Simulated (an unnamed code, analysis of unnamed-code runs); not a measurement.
# C adatom (hollow) on monolayer RhCl3, part 2 of 3

What does the C adatom (hollow) do on monolayer RhCl3: height, moment, energy and levels? Model: a cell of 32 host atoms with 1 C put in.

unnamed code; plane-wave PAW DFT, PBE; supercells relaxed in a periodic cell with vacuum, the primitive cell and the final single points with the Coulomb interaction cut along the normal.

So far. Step 4 (Band edges against the vacuum level): The band edges were searched for over the zone, on the density of this mesh. The valence top lies 6.57 eV and the conduction bottom 4.92 eV below the vacuum level: a gap of 1.65 eV.

## 5. Relaxing the neutral defect

Level of this step: plane-wave PAW DFT, PBE, fully periodic cell with vacuum; relaxation of a defect in a monolayer at fixed charge, a uniform background where charged (unnamed code).

Atoms start from random displacements, so no symmetry is imposed. The relaxation runs in a plain periodic cell, 22 Å high against 37 Å with the cut-off, with 19 Å between the perfect sheet and its image; that is cheaper, but a defect with a dipole feels the field of its images there.

Contents of q0.relax_smeared/input.yaml:

```yaml
crystal:
  lattice:
    - [12.14867656, -0.00349951, 0.0]
    - [-6.07232548, 10.52222494, 0.0]
    - [0.0, 0.0, 22.0]
  atoms:
    - { symbol: Rh, position: [0.34015467, 0.0068355, 0.5] }
    - { symbol: Rh, position: [0.0068355, 0.34015467, 0.5] }
    - { symbol: Cl, position: [-0.0035335, 0.4964665, 0.55948187] }
    - { symbol: Cl, position: [0.17350068, 0.35056387, 0.55952013] }
    - { symbol: Cl, position: [0.35056387, 0.17350068, 0.55952013] }
    - { symbol: Cl, position: [0.35052367, 0.35052367, 0.44051813] }
    - { symbol: Cl, position: [0.49642629, 0.17348948, 0.44047987] }
    - { symbol: Cl, position: [0.17348948, 0.49642629, 0.44047987] }
    - { symbol: Rh, position: [0.34015467, 0.5068355, 0.5] }
    - { symbol: Rh, position: [0.0068355, 0.84015467, 0.5] }
    - { symbol: Cl, position: [-0.0035335, 0.9964665, 0.55948187] }
    - { symbol: Cl, position: [0.17350068, 0.85056387, 0.55952013] }
    - { symbol: Cl, position: [0.35056387, 0.67350068, 0.55952013] }
    - { symbol: Cl, position: [0.35052367, 0.85052367, 0.44051813] }
    - { symbol: Cl, position: [0.49642629, 0.67348948, 0.44047987] }
    - { symbol: Cl, position: [0.17348948, 0.99642629, 0.44047987] }
    - { symbol: Rh, position: [0.84015467, 0.0068355, 0.5] }
    - { symbol: Rh, position: [0.5068355, 0.34015467, 0.5] }
    - { symbol: Cl, position: [0.4964665, 0.4964665, 0.55948187] }
    - { symbol: Cl, position: [0.67350068, 0.35056387, 0.55952013] }
    - { symbol: Cl, position: [0.85056387, 0.17350068, 0.55952013] }
    - { symbol: Cl, position: [0.85052367, 0.35052367, 0.44051813] }
    - { symbol: Cl, position: [0.99642629, 0.17348948, 0.44047987] }
    - { symbol: Cl, position: [0.67348948, 0.49642629, 0.44047987] }
    - { symbol: Rh, position: [0.84015467, 0.5068355, 0.5] }
    - { symbol: Rh, position: [0.5068355, 0.84015467, 0.5] }
    - { symbol: Cl, position: [0.4964665, 0.9964665, 0.55948187] }
    - { symbol: Cl, position: [0.67350068, 0.85056387, 0.55952013] }
    - { symbol: Cl, position: [0.85056387, 0.67350068, 0.55952013] }
    - { symbol: Cl, position: [0.85052367, 0.85052367, 0.44051813] }
    - { symbol: Cl, position: [0.99642629, 0.67348948, 0.44047987] }
    - { symbol: Cl, position: [0.67348948, 0.99642629, 0.44047987] }
    - { symbol: C, position: [0.333333, 0.333333, 0.60986982] }
basis:
  ecutwfc: 420
  xc_grid: 2
hamiltonian:
  xc: pbe
kpoints:
  mp_grid: { grid: [1, 1, 1] }
scf:
  occupations: { method: fermi_dirac, width: 0.01 }
  max_iter: 60
output:
  forces: true
relax:
  f_tol: 0.03
  max_steps: 80
  random_displacement: { amplitude: 0.05, seed: 642 }
```

Started as:

```sh
$ dft run input.yaml --threads 4 --pin off --max-ram 15073MiB --backend cpu --events-out ev --progress --plain --runs-dir out
```

Numbers of over 12 decimals in the logs are rounded to 6 here.

Log:

```text
[...]
Crystal: 33 atoms, lattice volume = 2811.817 Å³
Basis set: ecut = 420 eV, 54827 PW (Γ), exchange–correlation on 180×180×300 points (8 copies of the dense FFT grid, shifted against one another)
Bands: 187, of which v1, the nominal top of the filled ones, is band 154 counted from 1 (153 counted from 0)
Symmetry: 1 space group operations
k-points: 1
[...]
SCF iter   1: F=—  HF=-77394.628095 eV  |F-HF|=—  |Δ(HF+E_count)|=         —  Δρ=6.12e-3  dr2=1.08e0  ethr=1.77e-3  ⟨swp⟩=7.0  Hψ=834  notcnv=0  defer=12
[...]
SCF iter  13: F=-77394.519263 eV  HF=-77394.519264 eV  |F-HF|=9.43e-7  |Δ(HF+E_count)|=   2.95e-6  Δρ=1.16e-5  dr2=5.20e-6  ethr=7.31e-9  ⟨swp⟩=3.0  Hψ=524  notcnv=0
SCF 1 converged in 13 iterations: F = -77394.519263 eV  dr2 = 5.20e-6
[...]
relax step   1: F+E_penalty+E_count = -77394.51926312 eV  Δ(F+E_penalty+E_count) = +0.000e0 eV  max|allowed force component| = 1.212e0 eV/Å  Δτ_max = 0.0000 Å  (13 SCF iters, dr2 threshold 2.25e-5 eV, accepted)
[...]
relax step   2: F+E_penalty+E_count = -77395.13863398 eV  Δ(F+E_penalty+E_count) = -6.194e-1 eV  max|allowed force component| = 1.083e0 eV/Å  Δτ_max = 0.1420 Å  (13 SCF iters, dr2 threshold 9.19e-5 eV, accepted)
relax step   3: F+E_penalty+E_count = -77395.36539622 eV  Δ(F+E_penalty+E_count) = -2.268e-1 eV  max|allowed force component| = 8.308e-1 eV/Å  Δτ_max = 0.1001 Å  (12 SCF iters, dr2 threshold 7.33e-5 eV, accepted)
relax step   4: F+E_penalty+E_count = -77395.63470855 eV  Δ(F+E_penalty+E_count) = -2.693e-1 eV  max|allowed force component| = 9.656e-1 eV/Å  Δτ_max = 0.1944 Å  (11 SCF iters, dr2 threshold 1.00e-4 eV, accepted)
relax step   5: F+E_penalty+E_count = -77395.76859581 eV  Δ(F+E_penalty+E_count) = -1.339e-1 eV  max|allowed force component| = 4.146e-1 eV/Å  Δτ_max = 0.2000 Å  (9 SCF iters, dr2 threshold 1.00e-4 eV, accepted)
relax step   6: F+E_penalty+E_count = -77395.80752011 eV  Δ(F+E_penalty+E_count) = -3.892e-2 eV  max|allowed force component| = 6.800e-1 eV/Å  Δτ_max = 0.2000 Å  (11 SCF iters, dr2 threshold 3.17e-5 eV, accepted)
relax step   7: F+E_penalty+E_count = -77395.84525142 eV  Δ(F+E_penalty+E_count) = -3.773e-2 eV  max|allowed force component| = 1.410e-1 eV/Å  Δτ_max = 0.0952 Å  (10 SCF iters, dr2 threshold 8.52e-5 eV, accepted)
relax step   8: F+E_penalty+E_count = -77395.83776703 eV  Δ(F+E_penalty+E_count) = +7.484e-3 eV  max|allowed force component| = 2.439e-1 eV/Å  Δτ_max = 0.1216 Å  (14 SCF iters, dr2 threshold 1.24e-6 eV, rejected (line search))
relax step   9: F+E_penalty+E_count = -77395.85933523 eV  Δ(F+E_penalty+E_count) = -1.408e-2 eV  max|allowed force component| = 6.299e-2 eV/Å  Δτ_max = 0.0594 Å  (15 SCF iters, accepted)
relax step  10: F+E_penalty+E_count = -77395.86065793 eV  Δ(F+E_penalty+E_count) = -1.323e-3 eV  max|allowed force component| = 4.768e-2 eV/Å  Δτ_max = 0.0483 Å  (13 SCF iters, accepted)
[...]
relax step  11: F+E_penalty+E_count = -77395.86171370 eV  Δ(F+E_penalty+E_count) = -1.056e-3 eV  max|allowed force component| = 1.330e-2 eV/Å  Δτ_max = 0.0090 Å  (10 SCF iters, accepted)
SCF converged after 10 iterations
Free energy (F): -77395.861714 eV
[...]
Internal energy: -77395.861702 eV  (E = F + TS)
E sigma→0 (E₀):  -77395.861708 eV
Entropy (-TS):   -0.000011 eV (-0.000 meV/atom)
Fermi energy:    -2.622661 eV
[...]
--- Forces (eV/Å), atoms counted from 1 ---
  atom   1  Rh     0.00202739    -0.00946558     0.00203069
  atom   2  Rh     0.00224555     0.01329889    -0.00094386
  atom   3  Cl    -0.00214495     0.00030829     0.00190201
  atom   4  Cl     0.00706864    -0.01032818     0.01268915
  atom   5  Cl     0.00020814     0.00284519     0.00211053
  atom   6  Cl    -0.00129815     0.00517738     0.00134802
  atom   7  Cl    -0.00307776    -0.00039199     0.00438509
  atom   8  Cl     0.00101687    -0.00860949    -0.00341810
  atom   9  Rh     0.00118375     0.00866625    -0.01249865
  atom  10  Rh    -0.00325417    -0.00997417     0.00050832
  atom  11  Cl     0.00037479    -0.00187142    -0.00095780
  atom  12  Cl    -0.00230633     0.00244416    -0.00056614
  atom  13  Cl     0.00041638    -0.00104052    -0.00340643
  atom  14  Cl     0.00099327    -0.00291610    -0.00360870
  atom  15  Cl     0.00239340     0.00366981     0.00021663
  atom  16  Cl    -0.00107050     0.00062406    -0.00033833
  atom  17  Rh    -0.00126037    -0.00063863    -0.00118605
  atom  18  Rh     0.00597621     0.00270303    -0.00732686
  atom  19  Cl     0.00186937     0.00971732    -0.00255824
  atom  20  Cl     0.00178326    -0.00212364     0.00406887
  atom  21  Cl     0.00241502     0.00173613    -0.00089788
  atom  22  Cl     0.00259214     0.00254950     0.00165903
  atom  23  Cl    -0.00535396    -0.00110565     0.00116150
  atom  24  Cl     0.00271258    -0.00067362    -0.00347055
  atom  25  Rh    -0.00363114     0.00480351    -0.00553894
  atom  26  Rh    -0.00395900     0.00037667    -0.00152088
  atom  27  Cl    -0.00220267    -0.00108572     0.00616837
  atom  28  Cl    -0.00109730     0.00025259     0.00290669
  atom  29  Cl    -0.00067839    -0.00164430     0.00350266
  atom  30  Cl     0.00289295    -0.00120174    -0.00078299
  atom  31  Cl     0.00111773     0.00124185    -0.00234000
  atom  32  Cl    -0.00106550    -0.00140809     0.00409742
  atom  33  C     -0.00686817    -0.00596460     0.00252282
  max |Σ_I F_I| component: 8.26e-5 eV/Å
--- Relaxed structure (11 steps of the walk, 10 accepted, 0 SCFs on fresh bases) ---
  F+E_penalty+E_count = -77395.86171370 eV   max|allowed force component| = 1.330e-2 eV/Å
  atoms:
    - { symbol: Rh, position: [0.339810, 0.004976, 0.495343] }
    - { symbol: Rh, position: [0.000838, 0.332005, 0.495714] }
    - { symbol: Cl, position: [-0.008383, 0.486572, 0.557143] }
    - { symbol: Cl, position: [0.213306, 0.383916, 0.583666] }
    - { symbol: Cl, position: [0.346394, 0.165731, 0.558740] }
    - { symbol: Cl, position: [0.346967, 0.353637, 0.445714] }
    - { symbol: Cl, position: [0.492306, 0.176139, 0.437598] }
    - { symbol: Cl, position: [0.168282, 0.489216, 0.441929] }
    - { symbol: Rh, position: [0.339895, 0.517371, 0.500130] }
    - { symbol: Rh, position: [0.006974, 0.836372, 0.498524] }
    - { symbol: Cl, position: [-0.003560, 0.993027, 0.557705] }
    - { symbol: Cl, position: [0.175603, 0.847206, 0.556221] }
    - { symbol: Cl, position: [0.349347, 0.686791, 0.555130] }
    - { symbol: Cl, position: [0.355322, 0.854011, 0.432775] }
    - { symbol: Cl, position: [0.489855, 0.671065, 0.435758] }
    - { symbol: Cl, position: [0.170469, 0.991654, 0.437421] }
    - { symbol: Rh, position: [0.841106, 0.001976, 0.496937] }
    - { symbol: Rh, position: [0.503746, 0.340072, 0.502731] }
    - { symbol: Cl, position: [0.477765, 0.477782, 0.577513] }
    - { symbol: Cl, position: [0.671308, 0.347489, 0.560158] }
    - { symbol: Cl, position: [0.850197, 0.166819, 0.556828] }
    - { symbol: Cl, position: [0.836978, 0.349382, 0.437026] }
    - { symbol: Cl, position: [0.999446, 0.168637, 0.438555] }
    - { symbol: Cl, position: [0.668148, 0.503522, 0.445558] }
    - { symbol: Rh, position: [0.836517, 0.504088, 0.500018] }
    - { symbol: Rh, position: [0.509254, 0.843916, 0.493919] }
    - { symbol: Cl, position: [0.502610, 1.001939, 0.552367] }
    - { symbol: Cl, position: [0.670597, 0.846541, 0.555306] }
    - { symbol: Cl, position: [0.854630, 0.672513, 0.561210] }
    - { symbol: Cl, position: [0.850023, 0.844223, 0.438395] }
    - { symbol: Cl, position: [0.993680, 0.668337, 0.439630] }
    - { symbol: Cl, position: [0.678945, 0.994918, 0.434682] }
    - { symbol: C, position: [0.341381, 0.373759, 0.623062] }
```

The job ended after 2.6 min (4 threads of Arm Neoverse V1, shared host; peak memory 2.3 GiB).

In the next tables energies count from the displaced start, and moves from the positions in the input.

Relaxation path:

```csv
step,energy less that of the first step (eV),largest force component (eV/Å)
1,0.0000,1.2123
2,-0.6194,1.0829
3,-0.8461,0.8308
4,-1.1154,0.9656
5,-1.2493,0.4146
6,-1.2883,0.6800
7,-1.3260,0.1410
8,-1.3185,0.2439
9,-1.3401,0.0630
10,-1.3414,0.0477
11,-1.3425,0.0133
```

Relaxation step 8 was tried and not accepted.

The atoms that moved most (Å, from the sites as typed, ahead of the random displacement, the mean shift of all atoms taken out):

```csv
atom,dx,dy,dz,length
Cl4,0.289,0.347,0.536,0.701
C33,-0.140,0.422,0.295,0.533
Cl19,-0.106,-0.200,0.401,0.460
Cl13,-0.088,0.137,-0.092,0.187
Cl14,0.045,0.033,-0.166,0.175
Cl24,-0.100,0.071,0.116,0.169
Cl27,0.049,0.054,-0.152,0.169
Cl22,-0.150,-0.015,-0.073,0.167
```

The relaxed structure:

```xyz
33
Lattice="12.1487 -0.0035 0.0000 -6.0723 10.5222 0.0000 0.0000 0.0000 22.0000" Properties=species:S:1:pos:R:3
Rh    4.0980    0.0512   10.8975
Rh   -2.0059    3.4934   10.9057
Cl   -3.0565    5.1198   12.2572
Cl    0.2601    4.0389   12.8407
Cl    3.2019    1.7426   12.2923
Cl    2.0678    3.7198    9.8057
Cl    4.9113    1.8517    9.6272
Cl   -0.9263    5.1470    9.7224
Rh    0.9876    5.4427   11.0029
Rh   -4.9940    8.8005   10.9675
Cl   -6.0732   10.4489   12.2695
Cl   -3.0112    8.9139   12.2369
Cl    0.0737    7.2254   12.2129
Cl   -0.8691    8.9849    9.5210
Cl    1.8762    7.0594    9.5867
Cl   -3.9507   10.4338    9.6233
Rh   10.2063    0.0178   10.9326
Rh    4.0548    3.5766   11.0601
Cl    2.9030    5.0257   12.7053
Cl    6.0454    3.6540   12.3235
Cl    9.3158    1.7523   12.2502
Cl    8.0466    3.6733    9.6146
Cl   11.1179    1.7709    9.6482
Cl    5.0596    5.2958    9.8023
Rh    7.1016    5.3012   11.0004
Rh    1.0622    8.8781   10.8662
Cl    0.0219   10.5409   12.1521
Cl    3.0064    8.9051   12.2167
Cl    6.2989    7.0733   12.3466
Cl    5.2003    8.8801    9.6447
Cl    8.0135    7.0289    9.6719
Cl    2.2068   10.4664    9.5630
C     1.8777    3.9316   13.7074
```

With the common shift of the atoms taken out, the largest displacement is 0.70 Å, and the sheet with its defect is 1.57 Å thicker than the perfect one.

The adatom ends 0.87 Å above the sheet's highest atom, with Cl19 at 1.80 Å, Cl4 at 1.84 Å, Cl5 at 2.92 Å and Rh9 at 3.22 Å nearest.

(Part 2 of 3 ends here.)

[Logs are printed without paths, hosts, clocks, repeated set-up lines and the standing remarks that a program may print on its own settings, such as how far it seeks lower states.]

[Hosts, paths, dates, database ids (printed as entryN), source tags and the programs' standing remarks are cut or masked in the printed files.]

[Maps of the electrostatic potential energy from the unnamed code leave out the sawtooth potential of an applied field or a dipole correction, so their vacuum need not be flat.]
